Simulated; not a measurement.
The crystal is SnS2 (P-3m1).

Symmetry: P-3m1, No. 164, trigonal system. The conventional cell has a = 3.646 Å, b = 3.646 Å, c = 5.893 Å, α = 90.00°, β = 90.00°, γ = 120.00°. Nearest to Sn lie 6 S at 2.58 Å. Nearest to S lie 3 Sn at 2.58 Å. Farther neighbours and most contacts between anions are not listed.

```
Sn S
1.0
     3.64560    0.00000    0.00000
    -1.82280    3.15718    0.00000
     0.00000    0.00000    5.89340
Sn S
1 2
Direct
  0.00000 0.00000 0.00000
  0.33333 0.66667 0.25224
  0.66667 0.33333 0.74776
```

Geometry: measured lattice cell, ions relaxed with PBE; the structure entry is the Materials Project's. The runs that relaxed it are not among those shown. PAW set soft_2, made with PBE.

Gaps computed with an electronic-structure code without a self-energy: LDA 1.19 eV, PBE 1.38 eV and DDH-PBE0 2.16 eV. The mean ε∞ by PBE perturbation theory is 7.83.

**Question.** Estimate the G0W0@PBE gap with 6×6×4 mesh, 435 empty bands, screening to 200 eV, default PAW files.

About 2.18 eV: on its mesh the run moves the gap from 1.45 eV by +0.80 eV, and the mesh misses the edges by 0.07 eV. Among the scalar-relativistic levels given, DDH-PBE0 is nearest (−0.02 eV). One-shot corrections scale roughly with one over ε∞, here 0.13. Bands and cutoff are finite, so the gap is not at the basis limit. The miss can reach some tenths of an eV and take either sign; the mesh is an error of its own. The many-body steps are scalar-relativistic: spin-orbit coupling is not in them.

Measured cost of this study's runs, whether or not they are used above (SnS2, 3 atoms, cutoff 420 eV), all on 1 × NVIDIA H100 80GB HBM3 (shared by up to 6 runs) with 3 threads of AMD EPYC 7R13 (Zen 3), shared host:

| run | level | k-mesh | empty bands | screening cutoff | frequencies | wall time |
| --- | --- | --- | --- | --- | --- | --- |
| SCF and bands | PBE | 12×12×4 | – | – | – | 8.5 s |
| G0W0 | PBE | 6×6×4 | 435 | 200 eV | contour deformation | 60 s |
| dielectric response | PBE | 6×6×4 | – | – | – | 42 s |
| SCF and bands | LDA | 12×12×4 | – | – | – | 5.5 s |
| SCF and bands | dielectric-dependent PBE0 | 6×6×4 | – | – | – | 45 s |

[Paths, hosts, dates, memory and timing lines, banners, echoed tables and standing remarks are left out of the program output.]

[Logs are printed without paths, hosts, clocks, repeated set-up lines and the standing remarks that a program may print on its own settings, such as how far it seeks lower states.]

[Runs of the session that timed out or met a known fault of the program may be left out.]

[Cells called generated may have been cut or substituted from an entry of the Crystallography Open Database or the Materials Project.]

[Hosts, paths, dates, database ids (printed as entryN), source tags and the programs' standing remarks are cut or masked in the printed files.]
